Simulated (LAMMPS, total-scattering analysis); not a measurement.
# A molecular-dynamics model of liquid mixture of formic acid and H2O and its diffraction

The run below follows liquid mixture of formic acid and H2O down in temperature and asks what total scattering would show at each stop.

Method: classical molecular dynamics (LAMMPS): MMFF94-type bonds, angles, torsions and radii, charges as in the data file (Halgren, J. Comput. Chem. 17, 490 (1996)) in harmonic and 12-6 forms; SPC/E water (Berendsen, Grigera and Straatsma, J. Phys. Chem. 91, 6269 (1987)). Composition: 126 formic acid and 42 H2O; O 38.9, C 16.7, H 44.4 atom %; 756 atoms.

## The run

The step of 1 fs has to resolve the fastest vibration, that of H. Molecules are dropped in at random, pushed apart by a soft potential and run hot for a few ps, which mixes fast species. Water is rigid (SHAKE), so its O–H and H–H peaks are sharper than measured ones.

data.lmp:

```
liquid mixture of formic acid and H2O

756 atoms
7 atom types
588 bonds
5 bond types
546 angles
5 angle types
252 dihedrals
2 dihedral types
126 impropers
1 improper types

0 20.91424 xlo xhi
0 20.91424 ylo yhi
0 20.91424 zlo zhi

Masses

1 15.9990  # O
2 12.0110  # C
3 15.9990  # O
4 1.0080  # H
5 1.0080  # H
6 15.9990  # O
7 1.0080  # H

Bond Coeffs

1 417.5 1.355
2 932 1.222
3 532.8 0.981
4 334.6 1.101
5 1000 1

Angle Coeffs

1 41.96 111.95
2 83.12 124.42
3 58.94 108.25
4 48.22 123.44
5 100 109.47

Dihedral Coeffs

1 1.662 6.152 -0.058 0
2 -2.285 4.737 0.468 0

Improper Coeffs

1 25.69 0

Atoms # full

1 1 1 -0.65000 7.0380 6.2766 13.7266 0 0 0
2 1 2 0.66000 6.0902 5.4701 14.2282 0 0 0
3 1 3 -0.57000 6.1185 4.2653 14.0617 0 0 0
4 1 4 0.50000 7.6517 5.6693 13.2626 0 0 0
5 1 5 0.06000 5.3286 6.0388 14.7813 0 0 0
6 2 1 -0.65000 16.3197 17.1209 4.5552 0 0 0
[... further atoms, bonds and angles left out ...]
```

The input, in.lmp:

```
# liquid mixture of formic acid and H2O
units real
atom_style full
boundary p p p
bond_style harmonic
angle_style harmonic
dihedral_style opls
improper_style harmonic
special_bonds lj 0 0 0.5 coul 0 0 0.75
read_data data.lmp
neigh_modify delay 0 every 1 check yes one 4000
comm_modify cutoff 12.0
timestep 0.5
thermo_style custom step time temp pe press density
thermo_modify norm yes
# push overlapping molecules apart
pair_style soft 2.6
pair_coeff * * 0.0
variable a equal ramp(1,60)
fix ad all adapt 1 pair soft a * * v_a
velocity all create 450 566689 mom yes dist gaussian
fix lim all nve/limit 0.03
fix lan all langevin 450 450 50 566690 zero yes
thermo 1000
run 3000 post no
unfix ad
pair_style lj/cut/coul/long 9.0
pair_modify mix arithmetic tail yes
pair_coeff 1 1 0.0763 3.0430   # O
pair_coeff 2 2 0.0678 3.4070   # C
pair_coeff 3 3 0.0763 2.9870   # O
pair_coeff 4 4 0.0100 1.2000   # H
pair_coeff 5 5 0.0216 2.5400   # H
pair_coeff 6 6 0.1553 3.1660   # O
pair_coeff 7 7 0.0000 1.0000   # H
kspace_style pppm 1.0e-4
thermo 100
minimize 1e-5 1e-3 300 3000
reset_timestep 0
velocity all create 450 566691 mom yes dist gaussian
thermo 1000
run 2000 post no
unfix lim
unfix lan
timestep 1
fix rigidw all shake 1e-5 50 0 b 5 a 5
thermo 1250
fix md all nvt temp 450 450 100
run 5000 post no
unfix md
thermo 1500
fix md all nvt temp 450 420 100
run 3000 post no
unfix md
thermo 4000
fix md all nvt temp 420 420 100
run 8000 post no
unfix md
print "== production at 420 K"
dump d all custom 400 T420.traj id type xu yu zu
dump_modify d sort id format float %.3f
thermo 200
fix md all nvt temp 420 420 100
run 8000 post no
unfix md
undump d
write_dump all custom T420.dump id type xs ys zs modify sort id
thermo 1500
fix md all nvt temp 420 300 100
run 3000 post no
unfix md
thermo 4000
fix md all nvt temp 300 300 100
run 8000 post no
unfix md
print "== production at 300 K"
dump d all custom 400 T300.traj id type xu yu zu
dump_modify d sort id format float %.3f
thermo 200
fix md all nvt temp 300 300 100
run 8000 post no
unfix md
undump d
write_dump all custom T300.dump id type xs ys zs modify sort id
```

```console
$ lmp -in in.lmp -log none -nocite
```

```text
[a thinned log: between the lines shown up to 5 are left out unmarked, longer gaps are marked]
LAMMPS (22 Jul 2025 - Update 4)
Reading data file ...
  orthogonal box = (0 0 0) to (20.91424 20.91424 20.91424)
  756 atoms
  orthogonal box = (0 0 0) to (20.91424 20.91424 20.91424)
  588 bonds
  546 angles
  252 dihedrals
  126 impropers
   Step          Time           Temp          PotEng         Press         Density
         0   0              450            0.61087193     16105.034      1.1900006
      1000   500            444.36112      1.2455793      12528.43       1.1900006
      2000   1000           437.35247      1.2714832      19735.284      1.1900006
      3000   1500           416.89776      1.283141       18881.319      1.1900006
[... 7 lines left out ...]
      3100   1550           416.89776     -6.8669002      1944.4314      1.1900006
[... 6 lines left out ...]
     -3.33012906876852  -7.21352529248995  -7.21393331560718
[... 13 lines left out ...]
      7000   6000           455.0671      -5.8851822      1844.969       1.1900006
[... 13 lines left out ...]
== production at 420 K (one thermo line in eight is kept)
[... 6 lines left out ...]
     26000   25000          435.36061     -6.0490273      4181.1261      1.1900006
[... 11 lines left out ...]
     37000   36000          312.89772     -6.5141974      2129.2002      1.1900006
Loop time of 22.3489 s on 1 MPI rank(s) for 8000 steps with 756 atoms
== production at 300 K (one thermo line in eight is kept)
   Step          Time           Temp          PotEng         Press         Density
     37000   36000          312.89772     -6.5141974      2129.1748      1.1900006
     38600   37600          302.4915      -6.5099397     -241.03992      1.1900006
     40200   39200          297.24163     -6.5347204      601.18505      1.1900006
     41800   40800          308.63062     -6.4052327      1725.2622      1.1900006
     43400   42400          303.93005     -6.4352943      1203.1887      1.1900006
     45000   44000          301.16747     -6.5079785      2140.0281      1.1900006
Loop time of 22.1054 s on 1 MPI rank(s) for 8000 steps with 756 atoms
```

It took 2.2 min on 1 thread of Intel(R) Xeon(R) Platinum 8375C CPU @ 2.90GHz (Ice Lake), with other jobs on the host, peak memory 0.15 GiB.

## Analysis

The totals are in Faber–Ziman form. Below 4 Å⁻¹ the partials are summed on the cell's own reciprocal vectors (from 0.30 Å⁻¹) and folded with a Gaussian of σ = 0.07 Å⁻¹; above it they are transforms of g(r) out to 10.4 Å, tapered over the last 40 %. X-rays take neutral-atom form factors, neutrons coherent lengths (O 5.8037, C 6.6472, H 6.6681 fm). Hydrogen is taken as deuterium. G(r) = 4πrρ₀[g(r) − 1] carries the resolution of a Lorch-windowed transform up to 25 Å⁻¹. The patterns are simulated, not measured. Fixed charges and no polarisation: packing, hydrogen bonds, ion pairing where there are ions, and mobility carry the force field's bias. Each stop is averaged over 20 or 21 frames.

```csv
T (K),state,density (g/cm³),first clear X-ray maximum (Å⁻¹),its height (X-ray),first clear neutron maximum (Å⁻¹),its height (neutron),C–C (Å),C around C,held,"D over the elements, rough (10⁻⁹ m²/s)"
420,liquid,1.190,1.84,2.03,1.84,1.93,4.04,9.09,"volume, 0.3 GPa mean",3.9 (O)
300,liquid,1.190,1.82,2.14,1.84,2.02,4.47,9.62,"volume, 0.0 GPa mean",1.7 (O)
```

neutron S(Q):

```
Q (Å⁻¹)  420 K  300 K
    0.8   0.33   0.35
    1.1   0.47   0.44
    1.4   0.84   0.81
    1.7   1.74   1.76
    2.0   1.75   1.79
    2.3   1.14   1.17
    2.6   0.93   0.90
    2.9   0.86   0.81
    3.2   0.79   0.78
    3.5   0.81   0.79
    3.8   0.86   0.81
    4.1   0.86   0.86
    4.4   0.84   0.85
    4.7   0.82   0.83
    5.0   0.84   0.85
    5.3   0.88   0.88
    5.6   0.93   0.92
    5.9   0.99   0.99
    6.2   1.05   1.05
    6.5   1.10   1.09
    6.8   1.15   1.13
    7.1   1.17   1.17
    7.4   1.16   1.16
    7.7   1.11   1.11
    8.0   1.04   1.04
    8.3   0.99   0.99
    8.6   0.97   0.97
    8.9   0.97   0.96
```

At 300 K the maxima of S(Q), Q in Å⁻¹ (height), are X-ray: 1.82 (2.14), 6.02 (1.26), 11.71 (1.11), 15.04 (1.05); neutron: 1.84 (2.02), 7.20 (1.18). Its shells:

| pair | first peak (Å) | g there | first minimum (Å) | g there | neighbours | kind | X-ray weight (f = Z) | neutron weight |
| --- | --- | --- | --- | --- | --- | --- | --- | --- |
| O–H | 0.99 | 20.5 | 1.26 | 0.00 | 0.7 H per O, 0.6 O per H | within molecules | 0.13 | 0.33 |
| C–H | 1.10 | 18.6 | 1.42 | 0.00 | 1.0 H per C, 0.4 C per H | within molecules | 0.04 | 0.16 |
| O–C | 1.22 | 22.3 | 1.58 | 0.00 | 0.9 C per O, 2.0 O per C | within molecules | 0.30 | 0.12 |
| H–H | 1.63 | 3.4 | 1.82 | 0.04 | 0.3 | within molecules | 0.01 | 0.22 |
| O–O | 2.25 | 3.4 | 2.44 | 0.32 | 0.9 | within molecules | 0.47 | 0.13 |
| C–C | 4.47 | 1.9 | 5.58 | 0.77 | 9.6 | between molecules | 0.05 | 0.03 |

The tapered transform alone would put 1.94 at the neutron maximum of 1.84 Å⁻¹, where the reciprocal vectors give 2.02; the two routes agree.

**Reading.** From 420 to 300 K the sample stays a liquid at fixed density. Distances within molecules give the sharpest pair functions, and with hydrogen they rule the neutron S(Q) at high Q: O–H 0.99 Å, C–H 1.10 Å, O–C 1.22 Å, H–H 1.63 Å and O–O 2.25 Å (first peaks only). On the last frame 97 % of the H on O, N or F point at an acceptor of another molecule or at an anion within hydrogen-bond range (2.35 Å to O, N, F; 2.85 Å to Cl, Br, I).

[Logs are printed without paths, hosts, clocks, repeated set-up lines and the standing remarks that a program may print on its own settings, such as how far it seeks lower states.]
